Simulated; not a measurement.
# Angle-resolved view of the (100) face of wurtzite ZnO (8-atom slab), part 2 of 3

Aim: the bands that angle-resolved photoemission would see on the (100) face of wurtzite ZnO (8-atom slab), and the vacuum level.

What experiments report for this system:
- Band energy, valence band maximum against Fermi level, pristine surface: -3.18 eV (laser photoelectron spectroscopy; hydrothermal n-type single crystal, sputtered and annealed in UHV; Referenced to the Fermi level, so depends on doping and surface band bending; not an intrinsic ideal-crystal quantity). “Local Aspects of Hydrogen-Induced Metallization of the ZnO(10\mathbf\overline10) Surface”, 2015, arxiv:1502.04869.
- Work function, clean annealed (10-10) surface: 4.4 eV (photoemission; single crystal, Ar sputtered and annealed in ultrahigh vacuum; 100 K; n-doped sample with donor-type surface defects; work function depends on surface preparation and band bending; value stated in passing in a figure caption). “Ultrafast generation and decay of a surface metal”, 2021, pmc:7881126.

DFT, PBEsol, plane-wave PAW, scalar-relativistic; PAW set soft_1.

So far, gap on the k-mesh (eV): step 2 (relaxation) 1.31.

**3. Layer-resolved bands, DOS and potential**

This is the main run. States are solved along the surface zone's path and weighed by where they lie along the normal, since photoemission sees the top layers.

Input file input.yaml:

```yaml
crystal:
  lattice:
    - [3.249308, 0.0, 0.0]
    - [0.0, 5.205709, 0.0]
    - [0.0, 0.0, 17.751977697]
  atoms:
    - { symbol: Zn, position: [0.75, -0.0263541401, 0.5779741303] }
    - { symbol: O, position: [0.75, 0.631425387, 0.6063574712] }
    - { symbol: Zn, position: [0.25, 0.5029198453, 0.5673364203] }
    - { symbol: O, position: [0.25, 0.1339889078, 0.5486534629] }
    - { symbol: O, position: [0.25, 0.6339889078, 0.4513465371] }
    - { symbol: Zn, position: [0.25, 0.0029198453, 0.4326635797] }
    - { symbol: Zn, position: [0.75, 0.4736458599, 0.4220258697] }
    - { symbol: O, position: [0.75, 0.131425387, 0.3936425288] }
kpoints:
  mp_grid: { grid: [8, 6, 1] }
scf:
  occupations: { method: fermi_dirac, width: 0.02 }
  n_extra_bands: 8
hamiltonian:
  xc: pbesol
  pseudopotentials: { kind: paw, paw: { folder: soft_1 }, xc_functional: pbe }
output:
  forces: true
  write_potential: true
  volumetric_format: []
  dos:
    projected: true
    de: 0.05
    e_range: [-30, 12]
    method: { smearing: { sigma: 0.12, scheme: gaussian } }
  eigenstates:
    kpoints:
      - [0.5, 0.0, 0.0]
      - [0.46428571, 0.0, 0.0]
      - [0.42857143, 0.0, 0.0]
      - [0.39285714, 0.0, 0.0]
      - [0.35714286, 0.0, 0.0]
      - [0.32142857, 0.0, 0.0]
      # [... 40 more points ...]
      - [0.5, 0.1, 0.0]
      - [0.5, 0.05, 0.0]
    e_range: [-8.0, 6.0]
    unfold:
      supercell_matrix: [[1, 0, 0], [0, 1, 0], [0, 0, 1]]
      layers: { axis: 3, edges: [0.190303, 0.461092, 0.538908, 0.56745, 0.831684] }
```

Run with:

```
dft run input.yaml --threads 4 --pin off --max-ram 11264MiB --backend cpu --events-out ev --progress --plain --runs-dir out
```

Numbers of over 12 decimals in the logs are rounded to 6 here.

The log of the run:

```text
[...]
Crystal: 8 atoms, lattice volume = 300.274 Å³
Basis set: ecut = 420 eV, 5881 PW (Γ), exchange–correlation on 48×72×240 points (8 copies of the dense FFT grid, shifted against one another)
Bands: 44, of which v1, the nominal top of the filled ones, is band 36 counted from 1 (35 counted from 0)
Symmetry: 4 space group operations
[...]
k-points: 20 of 48 (time reversal used)
[...]
SCF iter   1: F=—  HF=-15373.218306 eV  |F-HF|=—  |Δ(HF+E_count)|=         —  Δρ=8.30e-2  dr2=2.38e1  ethr=3.10e-3  ⟨swp⟩=10.1  Hψ=4835  notcnv=0
[...]
SCF iter  11: F=-15366.596977 eV  HF=-15366.596977 eV  |F-HF|=4.46e-8  |Δ(HF+E_count)|=   2.55e-7  Δρ=5.80e-6  dr2=7.61e-8  ethr=1.39e-10  ⟨swp⟩=19.4  Hψ=8580  notcnv=0
SCF 1 converged in 11 iterations: F = -15366.596977 eV  dr2 = 7.61e-8
[...]
NSCF: frozen V_eff on 48 k-points
[...]
SCF converged after 11 iterations
Free energy (F): -15366.596977 eV
[...]
Internal energy: -15366.596977 eV  (E = F + TS)
E sigma→0 (E₀):  -15366.596977 eV
Fermi energy:    -1.051474 eV
[...]
--- Forces (eV/Å), atoms counted from 1 ---
  atom   1  Zn     0.00000000    -0.00819145     0.00725349
  atom   2  O     -0.00000000    -0.00081642    -0.00477950
  atom   3  Zn     0.00000000     0.00009722     0.00612280
  atom   4  O      0.00000000     0.00891644    -0.00476461
  atom   5  O      0.00000000     0.00891644     0.00476461
  atom   6  Zn     0.00000000     0.00009722    -0.00612280
  atom   7  Zn     0.00000000    -0.00819145    -0.00725349
  atom   8  O     -0.00000000    -0.00081642     0.00477950
  max |Σ_I F_I| component: 1.16e-5 eV/Å
--- Band table (eV; the first three rows and the last of 20) ---
  k-point 0: bands = [... 32 lower, -2.3016, -2.0161, -1.9526, -1.7085, -0.3948, 1.3664, 3.3856, 4.0385, ... 4 higher]
  k-point 1: bands = [... 32 lower, -2.2939, -2.1185, -2.0425, -1.8019, 0.0058, 1.5251, 3.4125, 3.7400, ... 4 higher]
  k-point 2: bands = [... 32 lower, -2.3546, -2.3518, -2.1653, -2.0533, 0.8486, 1.9417, 3.0746, 3.4405, ... 4 higher]
  k-point 19: bands = [... 32 lower, -3.3700, -3.3700, -2.8854, -2.8854, 3.6734, 3.6734, 4.3851, 4.3851, ... 4 higher]
```

Wall time 47 s (4 threads of Arm Neoverse N1, shared host); peak memory 0.86 GiB.

The column dr2 measures how far the density is from self-consistency, as an energy; F and HF (Harris–Foulkes) agree once it is small.

Numbers from this step:

```
free energy                                                         : -15366.5970 eV
Fermi energy                                                        : -1.051 eV
gap on the k-mesh                                                   : 1.314 eV
zero of energy                                                      : valence-band maximum
share of occupied states in no projected shell                      : 0.0096 of the occupied states in the window
ionisation potential, upper face                                    : 5.867 eV
upper vacuum level less the lowest empty level (Kohn–Sham affinity) : 4.553 eV
ionisation potential, lower face                                    : 5.867 eV
```

A(k,E), total over k along the path and E. Zero: valence-band maximum.

Ten even steps from '_' (0.0 eV⁻¹) to '@' (10.7 eV⁻¹), each cell a mean:
```
::..________..........::::........::::::==--::::..........::
__....____________________....::..__..::..__________________
______....________________________::::______________________
____________..________....__::::::__________________________
__________________________..________________________________
________________________..__________________________________
______________..____..______________________________________
________________....________________________________________
____________________________________________________________
______________..::::::....__________________________________
____....::--====------====++++++--::::..____________________
------======--::::::--::::::----==++------------------------
..::::::::..__........::----::::--::----====++++++--::::....
----::..__....::::::..::::........::::------------====------
::::..::--::::......::::..........::--::..__________..::::::
--------::--::::....____..::::::::::----==--::......::::----
======----....::::::----::......______....--==++++++========
****################******************##############********
@@@@%%%%%%%%%%%%%%%%%%%%%%%%%%%%############%%@@@@@@@@@@@@@@
####%%%%####**************########%%%%%%%%%%################
++++====++++**********************++++==============++++++**
__........::::::::::::::::::::::::::::::::::::::::::......__
```
Columns: k along the path (Å⁻¹) from 0 to 3.14 (not evenly spaced); rows upwards: E (eV) from -7.04 to 5.37.

A(k,E), top over k along the path and E. Zero: valence-band maximum.

Ten even steps from '0' (0.01 eV⁻¹) to '9' (3.27 eV⁻¹), each cell a mean:
```
220000111112211122223321111122
012100000000012210121000000000
000110000000010002200000000000
000001110011112210000000000000
000000001100010000000000000000
000000000000100000000000000000
000000010010000000000000000000
000000001100000000000000000000
000000000000000000000000000000
000000012221100000000000000000
001124543344566643220000000000
443454333332223345434433344444
113221011111222222344445432111
332101111111211111233333344433
221222211122111112221000001222
233223211100112222234311112222
433321122222211000001345544444
566677776665555555666666666655
999888899998888887777789999999
889887766666677778999988888888
544445666667776665444333344555
011111111111222222222222211100
```
Columns: k along the path (Å⁻¹) from 0 to 3.14 (not evenly spaced); rows upwards: E (eV) from -7.04 to 5.37.

A(k,E), middle over k along the path and E. Zero: valence-band maximum.

Ten even steps from '_' (0.01 eV⁻¹) to '@' (1.00 eV⁻¹), each cell a mean:
```
::::______::::::::::--**++----::--==++##@@@@##**++==----::::
__..::__________________..--::::::..::==::__________________
____....__________________....__::====______________________
______....____________......==++==..________________________
________....______________::..______________________________
__________....________..::__________________________________
____________..::____::..____________________________________
________________....________________________________________
____________________________________________________________
______________..::::....____________________________________
____....::======------======------::::..____________________
==========------======------++++++++======--::..::::--======
--::::::....__..::::::--++**====++==--==++**%%@@%%**==------
::----::..::------------::::::::::--====++**++++**##++--::::
==--::==++====--::::====::::::::::--==--..________..--======
==++++====++==--::::..__::--====++++++****==::......::--====
++====----....::::::--==--::......____....--==++++++==++++++
====++++++++++======----------------========================
********++++**********++++================++**##########****
==++++******++++++++++++******************++==--------======
%%##********##************++++++++++++++++++++++++**####%%%%
....::::::::::::::::::------====------------======--::::....
```
Columns: k along the path (Å⁻¹) from 0 to 3.14 (not evenly spaced); rows upwards: E (eV) from -7.04 to 5.37.

Peaks of A(k,E) at the labelled points: for each region the eleven nearest the zero at most, each over 6 % of that point's highest, and the highest may be left out; weight and spread sum the levels within three half widths or 0.3 eV, so near peaks share levels. Peaks of the spectral function, the first 40 of 127 rows:

| point | weight on | E (eV) | A (1/eV) | weight near the peak | rms spread of levels (eV) |
| --- | --- | --- | --- | --- | --- |
| X | total | -4.92 | 11.53 | 6 | 0.12 |
| X | total | -4.44 | 7.909 | 3 | 0.094 |
| X | total | -4.02 | 5.642 | 3 | 0.165 |
| X | total | -3.86 | 5.833 | 3 | 0.131 |
| X | total | -3.3 | 4.611 | 2 | 0.099 |
| X | total | -3.1 | 4.635 | 3 | 0.203 |
| X | total | -2.8 | 4.165 | 1 | 0 |
| X | total | -2.32 | 5.457 | 2 | 0.054 |
| X | total | -1.84 | 3.758 | 1 | 0 |
| X | total | -1.06 | 7.739 | 3 | 0.055 |
| X | total | 5.1 | 3.598 | 1 | 0 |
| X | top | -4.92 | 3.513 | 1.75 | 0.116 |
| X | top | -4.44 | 2.13 | 0.791 | 0.094 |
| X | top | -4.02 | 1.665 | 0.819 | 0.158 |
| X | top | -3.86 | 1.479 | 0.806 | 0.135 |
| X | top | -3.72 | 1.363 | 0.482 | 0.075 |
| X | top | -3.28 | 1.094 | 0.542 | 0.096 |
| X | top | -3.1 | 1.422 | 0.761 | 0.187 |
| X | top | -2.8 | 1.016 | 0.219 | 0 |
| X | top | -2.32 | 2.151 | 0.817 | 0.054 |
| X | top | -1.84 | 0.849 | 0.202 | 0 |
| X | top | -1.04 | 2.834 | 1.072 | 0.052 |
| X | middle | -4.82 | 0.539 | 0.363 | 0.136 |
| X | middle | -4.44 | 0.614 | 0.216 | 0.087 |
| X | middle | -4 | 0.665 | 0.429 | 0.17 |
| X | middle | -3.86 | 0.777 | 0.371 | 0.119 |
| X | middle | -3.3 | 0.618 | 0.24 | 0.097 |
| X | middle | -3.12 | 0.508 | 0.24 | 0.097 |
| X | middle | -2.8 | 0.824 | 0.232 | 0 |
| X | middle | -2.36 | 0.29 | 0.078 | 0.052 |
| X | middle | -1.84 | 0.689 | 0.202 | 0 |
| X | middle | -1.12 | 0.911 | 0.307 | 0.043 |
| X | middle | 5.1 | 0.379 | 0.099 | 0 |
| Γ | total | -3.34 | 3.626 | 1 | 0 |
| Γ | total | -2.54 | 4.149 | 2 | 0.097 |
| Γ | total | -2.36 | 4.15 | 2 | 0.097 |
| Γ | total | -1.76 | 3.573 | 1 | 0 |
| Γ | total | -1.06 | 4.825 | 2 | 0.069 |
| Γ | total | -0.96 | 4.905 | 2 | 0.069 |
| Γ | total | -0.58 | 4.304 | 2 | 0.143 |

The DOS has structure finer than the step of the table below, so its rows give means over 1 eV, whole bins alone (the curve runs from -20.1 to 6.33 eV). Peaks (eV: height): total -17.1: 12.7, -6.5: 17.2, -5.8: 26.8, -5.2: 21.8; Zn 3d -6.5: 10.6, -5.8: 20.9, -5.2: 19.1, -4.5: 19.6; O 2p -6.6: 5.59, -5.8: 5.38, -1.8: 6.19, -1.1: 8.31; Zn 4s -6.6: 1.03, 4.4: 1.15, 4.7: 1.25, 5.7: 1.29; Zn 4p* 5.7: 3.23, 6.1: 2.83.

* holds the states left over by the projection beside any projected weight of its own. DOS against E, zero at the valence-band maximum; means over each step; values in states/eV/cell:

| E (eV) | total | Zn 3d | O 2p | Zn 4s | Zn 4p* | O 2s |
| --- | --- | --- | --- | --- | --- | --- |
| -19 | 0.00131 | 2.4e-5 | 0 | 3.1e-4 | 0 | 9.7e-4 |
| -18 | 3.88 | 0.144 | 0.00721 | 0.408 | 0 | 3.31 |
| -17 | 4.12 | 0.204 | 0.0253 | 0.251 | 0 | 3.62 |
| -16 | 0 | 0 | 0 | 0 | 0 | 0 |
| -15 | 0 | 0 | 0 | 0 | 0 | 0 |
| -14 | 0 | 0 | 0 | 0 | 0 | 0 |
| -13 | 0 | 0 | 0 | 0 | 0 | 0 |
| -12 | 0 | 0 | 0 | 0 | 0 | 0 |
| -11 | 0 | 0 | 0 | 0 | 0 | 0 |
| -10 | 0 | 0 | 0 | 0 | 0 | 0 |
| -9 | 0 | 0 | 0 | 0 | 0 | 0 |
| -8 | 0 | 0 | 0 | 0 | 0 | 0 |
| -7 | 3.07 | 1.79 | 1.05 | 0.197 | 0.0176 | 0.0164 |
| -6 | 15.2 | 11.1 | 3.60 | 0.370 | 0.0596 | 0.0488 |
| -5 | 18.5 | 16.7 | 1.48 | 0.214 | 0.0564 | 0.0885 |
| -4 | 7.28 | 5.16 | 1.56 | 0.367 | 0.0662 | 0.138 |
| -3 | 5.26 | 1.85 | 2.78 | 0.347 | 0.131 | 0.156 |
| -2 | 5.78 | 1.32 | 4.08 | 0.141 | 0.173 | 0.0648 |
| -1 | 7.82 | 1.38 | 6.13 | 0.0914 | 0.176 | 0.0407 |
| 0 | 1.06 | 0.216 | 0.821 | 0.00381 | 0.0153 | 0.00129 |
| 1 | 0.0416 | 0.00103 | 0.00813 | 0.0232 | 0.00116 | 0.00807 |
| 2 | 0.359 | 0.00853 | 0.0904 | 0.192 | 0.0113 | 0.0567 |
| 3 | 0.820 | 0.00998 | 0.185 | 0.465 | 0.0679 | 0.0928 |
| 4 | 1.40 | 0.0117 | 0.270 | 0.782 | 0.228 | 0.104 |
| 5 | 2.97 | 0.0123 | 0.320 | 0.975 | 1.58 | 0.0873 |

Sums over each group's atoms; a table of it gives point samples, which can step over narrow peaks. The DOS of the group by E, zero at the valence-band maximum; 7 of 16 lines; values in states/eV:

| E (eV) | layer 2: Zn 3d | layer 3: Zn 3d | layer 1: Zn 3d | other layers: Zn 3d | layer 2: O 2p | layer 3: O 2p | layer 1: O 2p |
| --- | --- | --- | --- | --- | --- | --- | --- |
| -19 | 0 | 0 | 0 | 0 | 0 | 0 | 0 |
| -18 | 0.0225 | 0.0225 | 0.0552 | 0.0552 | 0.00179 | 0.00179 | 0.00330 |
| -17 | 0.161 | 0.161 | 0.107 | 0.107 | 0.00231 | 0.00231 | 0.0308 |
| -16 | 0 | 0 | 0 | 0 | 0 | 0 | 0 |
| -15 | 0 | 0 | 0 | 0 | 0 | 0 | 0 |
| -14 | 0 | 0 | 0 | 0 | 0 | 0 | 0 |
| -13 | 0 | 0 | 0 | 0 | 0 | 0 | 0 |
| -12 | 0 | 0 | 0 | 0 | 0 | 0 | 0 |
| -11 | 0 | 0 | 0 | 0 | 0 | 0 | 0 |
| -10 | 0 | 0 | 0 | 0 | 0 | 0 | 0 |
| -9 | 0 | 0 | 0 | 0 | 0 | 0 | 0 |
| -8 | 0 | 0 | 0 | 0 | 0 | 0 | 0 |
| -7 | 0.00692 | 0.00692 | 0.0195 | 0.0195 | 0.0146 | 0.0146 | 0.00264 |
| -6 | 1.57 | 1.57 | 3.06 | 3.06 | 0.722 | 0.722 | 0.762 |
| -5 | 4.22 | 4.22 | 4.15 | 4.15 | 0.460 | 0.460 | 0.432 |
| -4 | 0.900 | 0.900 | 0.490 | 0.490 | 0.472 | 0.472 | 0.319 |
| -3 | 0.458 | 0.458 | 0.255 | 0.255 | 0.685 | 0.685 | 0.361 |
| -2 | 0.341 | 0.341 | 0.268 | 0.268 | 0.997 | 0.997 | 0.969 |
| -1 | 0.517 | 0.517 | 0.265 | 0.265 | 0.950 | 0.950 | 3.02 |
| 0 | 0.0282 | 0.0282 | 0.0150 | 0.0150 | 0.0476 | 0.0476 | 0.103 |
| 1 | 4.0e-5 | 4.0e-5 | 4.9e-5 | 4.9e-5 | 2.6e-5 | 2.6e-5 | 6.7e-4 |
| 2 | 0.00166 | 0.00166 | 0.00270 | 0.00270 | 0.0140 | 0.0140 | 0.0299 |
| 3 | 0.00233 | 0.00233 | 0.00588 | 0.00588 | 0.0634 | 0.0634 | 0.0736 |
| 4 | 5.7e-4 | 5.7e-4 | 0.00376 | 0.00376 | 0.0714 | 0.0714 | 0.0432 |
| 5 | 0.00220 | 0.00220 | 0.00285 | 0.00285 | 0.0945 | 0.0945 | 0.0464 |
| 6 | 0.00408 | 0.00408 | 0.00471 | 0.00471 | 0.0737 | 0.0737 | 0.0649 |

This run's widths, added to any smearing of the DOS itself: Gaussian 0.3 eV, Lorentzian 0.05 eV plus 0.08 an eV of depth. The intensity by binding energy, zero at the valence-band maximum; values in % of the maximum within 13 eV:

| binding energy (eV) | 21.2 eV | 40.8 eV | 600 eV | 1486.7 eV | 8047.8 eV |
| --- | --- | --- | --- | --- | --- |
| -1 | 1.20 | 1.28 | 0.666 | 0.695 | 1.19 |
| 0 | 9.32 | 9.36 | 2.14 | 2.12 | 2.83 |
| 1 | 99.2 | 99.2 | 14.2 | 14.1 | 23.5 |
| 2 | 59.8 | 58.3 | 13.1 | 13.5 | 26.6 |
| 3 | 36.9 | 37.0 | 16.6 | 17.7 | 43.1 |
| 4 | 29.3 | 34.3 | 36.9 | 38.0 | 62.1 |
| 5 | 40.4 | 57.0 | 99.9 | 99.9 | 99.8 |
| 6 | 51.8 | 61.3 | 68.3 | 68.5 | 79.4 |
| 7 | 15.8 | 17.4 | 15.9 | 16.2 | 25.7 |
| 8 | 2.89 | 3.38 | 3.53 | 3.65 | 5.71 |
| 9 | 1.28 | 1.58 | 1.70 | 1.83 | 3.42 |
| 10 | 0.743 | 0.998 | 1.07 | 1.22 | 2.94 |
| 11 | 0.492 | 0.752 | 0.798 | 0.994 | 3.11 |
| 12 | - | 0.661 | 0.688 | 0.959 | 3.81 |
| 13 | - | 0.685 | 0.697 | 1.10 | 5.28 |
| 14 | - | 0.870 | 0.861 | 1.53 | 8.38 |
| 15 | - | 1.44 | 1.39 | 2.70 | 16.1 |
| 16 | - | 3.57 | 3.37 | 6.89 | 42.6 |
| 17 | - | 10.4 | 9.83 | 20.5 | 129 |
| 18 | - | 8.46 | 8.58 | 18.2 | 118 |
| 19 | - | 2.90 | 2.95 | 6.22 | 40.5 |
| 20 | - | 1.18 | 1.19 | 2.44 | 15.5 |

Maxima picked by a test of local sharpness, so broad peaks and shoulders can be missing; peaks within 0.45 eV of a curve's cut are left out. Valence peaks, by row:

| photon energy (eV) | binding energy (eV) | height (% of the maximum within 13 eV) | main shell | its share (%) |
| --- | --- | --- | --- | --- |
| 21.2 | 5.793 | 53.95 | O 2p | 75.41 |
| 21.2 | 3.443 | 40.13 | O 2p | 90.07 |
| 21.2 | 1.743 | 69.03 | O 2p | 96.91 |
| 21.2 | 0.9929 | 100 | O 2p | 97.94 |
| 40.8 | 17.24 | 11.11 | O 2s | 93.75 |
| 40.8 | 5.743 | 66.21 | O 2p | 56.93 |
| 40.8 | 3.443 | 41.58 | O 2p | 78.81 |
| 40.8 | 1.743 | 66.92 | O 2p | 93.42 |
| 40.8 | 0.9929 | 100 | O 2p | 95.85 |
| 600 | 17.34 | 10.68 | O 2s | 89.09 |
| 600 | 4.993 | 100 | Zn 3d | 98.71 |
| 600 | 1.793 | 14.05 | Zn 3d | 82.93 |
| 600 | 1.043 | 14.34 | Zn 3d | 77.63 |
| 1487 | 17.34 | 22.4 | O 2s | 92.25 |
| 1487 | 4.993 | 100 | Zn 3d | 97.73 |
| 1487 | 1.793 | 14.3 | Zn 3d | 80.68 |
| 1487 | 1.093 | 14.26 | Zn 3d | 77.28 |
| 8048 | 17.39 | 142 | O 2s | 87.84 |
| 8048 | 4.993 | 100 | Zn 3d | 75 |
| 8048 | 3.743 | 65.69 | Zn 4s | 54.23 |
| 8048 | 1.843 | 26.94 | Zn 4s | 45.05 |
| 8048 | 1.143 | 25.71 | Zn 4s | 43.4 |

[end of part 2 of 3]

[Logs are printed without paths, hosts, clocks, repeated set-up lines and the standing remarks that a program may print on its own settings, such as how far it seeks lower states.]

[Hosts, paths, dates, database ids (printed as entryN), source tags and the programs' standing remarks are cut or masked in the printed files.]

[Maps of the electrostatic potential energy from the program leave out the sawtooth potential of an applied field or a dipole correction, so their vacuum need not be flat; work functions include it.]
